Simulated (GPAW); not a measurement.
## ZnGeP2 (I-42d): G0W0 on several meshes in GPAW

How does the mesh move the gap of ZnGeP2 (I-42d)?

Main program and level: GPAW 26.7.0; PBE and many-body steps on it, plane waves.

Report form: the programs' logs are mostly left out.

The database entry behind the starting cell differs from later determinations by our own check (c about 0.5 % long), so it need not match the best structure at ambient conditions.

## Step 1: The starting structure

The structure is tetragonal, space group I-42d (No. 122). Conventional cell: a = 5.460 Å, b = 5.460 Å, c = 10.760 Å, α = 90.00°, β = 90.00°, γ = 90.00°. Nearest to Zn lie 4 P at 2.40 Å. Nearest to Ge lie 4 P at 2.31 Å. Nearest to P lie 2 Ge at 2.31 Å and 2 Zn at 2.40 Å. Farther neighbours are not listed.

Structure file:

```xyz
8
Lattice="-2.7300 2.7300 5.3800 2.7300 -2.7300 5.3800 2.7300 2.7300 -5.3800" Properties=species:S:1:pos:R:3 pbc="T T T"
Zn    0.0000    0.0000    0.0000
Zn    0.0000    2.7300    2.6900
Ge    0.0000    0.0000    5.3800
Ge    2.7300    0.0000    2.6900
P     1.4414    1.3650    1.3450
P     1.3650    4.0186   -1.3450
P     1.2886    1.3650    6.7250
P     1.3650   -1.2886    4.0350
```

The cell and positions come from the Crystallography Open Database and are kept as given unless a step says otherwise.

## Step 2: Empty states on the mesh, 4×4×4 mesh, 374 bands

This step: GPAW 26.7.0; DFT, PBE, plane waves, PAW.

The sums over transitions need many empty states on a uniform mesh; this step solves for them.

The input, run.py:

```python
import json
import numpy as np
from gpaw.mpi import world
from gpaw import GPAW

calc = GPAW('gs.gpw').fixed_density(kpts={'size': (4, 4, 4), 'gamma': True},
    nbands=436,
    convergence={'bands': 374},
    txt='nscf.txt')
calc.write('full.gpw', mode='all')
res = {}
kpts = calc.get_ibz_k_points()
res['kpts'] = kpts
res['eigenvalues'] = [calc.get_eigenvalues(kpt=k) for k in range(len(kpts))]
res['n_electrons'] = calc.get_number_of_electrons()

if world.rank == 0:
    with open('result.json', 'w') as f:
        json.dump(res, f, default=lambda x: x.tolist())
```

On the command line:

```sh
> mpirun -n 4 gpaw python run.py
```

Wall time 7.5 min (4 MPI ranks of Intel Xeon Platinum 8375C at 2.90GHz (Ice Lake), shared host); peak memory 2.2 GiB; 30 min of CPU time.

Numbers from this step:

* gap: 1.402 eV
* k of the valence top: 0, 0, 0
* k of the conduction bottom: 0.5, 0.5, 0
* least direct gap: 1.508 eV
* k points computed: 14
* lowest point of the top converged band, above the valence top: 87.5017 eV

On this mesh the gap is 1.402 eV.

## Step 3: 4×4×4

Now the one-shot GW correction: screening in the RPA, then the self-energy of the levels asked for.

This step: G0W0 on PBE, plane waves, PAW.

The input, run.py:

```python
import json
import numpy as np
from gpaw.mpi import world
from gpaw.response.g0w0 import G0W0

gw = G0W0('full.gpw',
    filename='gw',
    kpts=[0, 11],
    bands=(24, 28),
    ecut=60,
    nbands=169,
    integrate_gamma='WS',
    ppa=True)
gw.calculate()
res = {mode: {k: v for k, v in r.items() if k != 'sigma_eskwn'}
       for mode, r in gw.all_results.items()}

if world.rank == 0:
    with open('result.json', 'w') as f:
        json.dump(res, f, default=lambda x: x.tolist())
```

On the command line:

```sh
> mpirun -n 4 gpaw python run.py
```

Run time: 11 min. Hardware: 4 MPI ranks; peak memory 3.8 GiB.

This step gave:

| Property | Result |
| --- | --- |
| G0W0 gap on the points computed | 1.856 eV |
| least direct G0W0 gap on the computed points | 1.856 eV |
| Z at the valence top | 0.7805 |
| Z at the conduction bottom | 0.8017 |
| starting gap on the mesh | 1.402 eV |
| k of the valence top | 0, 0, 0 |
| k of the conduction bottom | 0, 0, 0 |

The gap on the mesh goes from 1.40 eV to 1.86 eV, a correction of +0.45 eV.

## Step 4: Empty states on the mesh, 2×2×2 mesh, 179 bands

This step: DFT, PBE, plane waves, PAW.

The input, run.py:

```python
import json
import numpy as np
from gpaw.mpi import world
from gpaw import GPAW

calc = GPAW('gs.gpw').fixed_density(kpts={'size': (2, 2, 2), 'gamma': True},
    nbands=208,
    convergence={'bands': 179},
    txt='nscf.txt')
calc.write('full.gpw', mode='all')
res = {}
kpts = calc.get_ibz_k_points()
res['kpts'] = kpts
res['eigenvalues'] = [calc.get_eigenvalues(kpt=k) for k in range(len(kpts))]
res['n_electrons'] = calc.get_number_of_electrons()

if world.rank == 0:
    with open('result.json', 'w') as f:
        json.dump(res, f, default=lambda x: x.tolist())
```

On the command line:

```sh
> mpirun -n 4 gpaw python run.py
```

The job ended after 54 s (4 MPI ranks; peak memory 1.4 GiB).

Numbers from this step:

```
gap                                                           : 1.402 eV
k of the valence top                                          : 0, 0, 0
k of the conduction bottom                                    : 0.5, 0.5, 0
least direct gap                                              : 1.508 eV
k points computed                                             : 4
lowest point of the top converged band, above the valence top : 47.31 eV
```

On this mesh the gap is 1.402 eV.

## Step 5: 2×2×2

This step: G0W0 on PBE, plane waves, PAW.

The input, run.py:

```python
import json
import numpy as np
from gpaw.mpi import world
from gpaw.response.g0w0 import G0W0

gw = G0W0('full.gpw',
    filename='gw',
    kpts=[0, 2],
    bands=(24, 28),
    ecut=60,
    nbands=169,
    integrate_gamma='WS',
    ppa=True)
gw.calculate()
res = {mode: {k: v for k, v in r.items() if k != 'sigma_eskwn'}
       for mode, r in gw.all_results.items()}

if world.rank == 0:
    with open('result.json', 'w') as f:
        json.dump(res, f, default=lambda x: x.tolist())
```

On the command line:

```sh
> mpirun -n 4 gpaw python run.py
```

The job ended after 48 s (4 MPI ranks; peak memory 2.4 GiB).

Numbers from this step:

| Quantity | Value |
| --- | --- |
| G0W0 gap on the points computed | 1.799 eV |
| least direct G0W0 gap on the computed points | 1.799 eV |
| Z at the valence top | 0.7790 |
| Z at the conduction bottom | 0.7999 |
| starting gap on the mesh | 1.402 eV |
| k of the valence top | 0, 0, 0 |
| k of the conduction bottom | 0, 0, 0 |

Against G0W0 in GPAW (4×4×4 mesh, 169 bands, screening to 60 eV, Godby-Needs plasmon pole), the gap moves by −0.057 eV.

## Step 6: The runs together

Times are wall times on 4 MPI ranks of Intel Xeon Platinum 8375C at 2.90GHz (Ice Lake), shared host, good to a factor of about two.

```csv
run,mesh,bands,screening cutoff (eV),DFT gap (eV),gap on the mesh (eV),direct (eV),time
4×4×4,4×4×4,169,60,1.402,1.856,1.856,11 min
2×2×2,2×2×2,169,60,1.402,1.799,1.799,48 s
```

## Step 7: What came out

```json
{"4×4×4": "1.856 eV", "2×2×2": "1.799 eV", "known limits": "not at the basis limit; no spin-orbit coupling; coarse k mesh"}
```

In words: 2×2×2: −0.057 eV against 4×4×4. Bands and cutoff are finite, so the gap is not at the basis limit. The miss can reach some tenths of an eV and take either sign; the mesh is an error of its own. These stock PAW sets were not made for GW; the filled d or f shell of Ge lies in the frozen core, which bears on start and correction. In the G0W0 runs levels were corrected at 2 k points alone, so a gap called «on the mesh» is the least over those, and an edge elsewhere would be missed. A denser mesh or path gives a starting gap of 1.34 eV: the GW mesh misses a band edge, so its gaps are not the fundamental one. The many-body steps are scalar-relativistic: spin-orbit coupling is not in them.

[Paths, hosts, dates, memory and timing lines, banners, echoed tables and standing remarks are left out of the program output.]

[Logs are printed without paths, hosts, clocks, repeated set-up lines and the standing remarks that a program may print on its own settings, such as how far it seeks lower states.]

[Runs of the session that timed out or met a known fault of the program may be left out.]

[Hosts, paths, dates, database ids (printed as entryN), source tags and the programs' standing remarks are cut or masked in the printed files.]
